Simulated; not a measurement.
Records of electronic-structure calculations.

```xyz
12
Lattice="4.535 0.000 0.000 -2.258 3.922 0.000 0.000 0.000 22.788" Properties=species:S:1:pos:R:3 subject="The (110) face of MoSi2 (12-atom slab): surface electronic structure" method="DFT, PBE, plane-wave PAW, default files, scalar-relativistic" program="unnamed code" settings_of_one_run="cutoff 420 eV, 10×10×1 k-mesh, Fermi-Dirac occupations, smearing width 0.05 eV, photon energies (21.2, 40.8, 60, 1486.7, 5950) eV, gaussian fwhm 0.15 eV, lorentzian fwhm at zero 0.2 eV, lorentzian slope 0.03 eV per eV, sample temperature 300 K, light unpolarised, analyser angle 54.7 deg from the beam (unpolarised) or the polarisation (linear), emission gaussian fwhm 0.5 eV, emission angle 30 deg from the normal, DOS method Gaussian, spectral half width 0.1 eV, supercell matrix ([1, 0, 0], [0, 1, 0], [0, 0, 1]), paw, PAW set soft 2" cost="2 runs, 4.9 min in all on 8 threads of Arm Neoverse V1, shared host (the runs of this entry)" work_function="4.19 eV" states_held_at_the_top="0.38 eV at Γ (47 % on each face); 0.75 eV at Γ (48 % on each face)" mo_4d_centre_of_the_filled_part_above_minus_10_ev_from_the_plotted_curve_layer_1="-2.46 eV" mo_4d_centre_of_the_filled_part_above_minus_10_ev_from_the_plotted_curve_layer_3="-3.03 eV" mo_core_shifts_among_the_listed_atoms_from_the_last_listed_one="-0.44 to +0.00 eV" si_core_shifts_among_the_listed_atoms_from_the_last_listed_one="-0.28 to +0.00 eV"
Mo    2.277    3.922   14.699
Si   -0.020    2.599   14.802
Si    2.298    1.323   14.802
Mo    3.406    1.961   12.525
Si    1.138    0.655   12.525
Si    1.140    3.267   12.525
Mo    2.277    3.922   10.263
Si    0.009    2.616   10.263
Si    2.269    1.306   10.263
Mo    3.406    1.961    8.090
Si    1.109    0.638    7.986
Si    1.169    3.284    7.986
```

[Logs are printed without paths, hosts, clocks, repeated set-up lines and the standing remarks that a program may print on its own settings, such as how far it seeks lower states.]

[Hosts, paths, dates, database ids (printed as entryN), source tags and the programs' standing remarks are cut or masked in the printed files.]

[Maps of the electrostatic potential energy from the program leave out the sawtooth potential of an applied field or a dipole correction, so their vacuum need not be flat; work functions include it.]
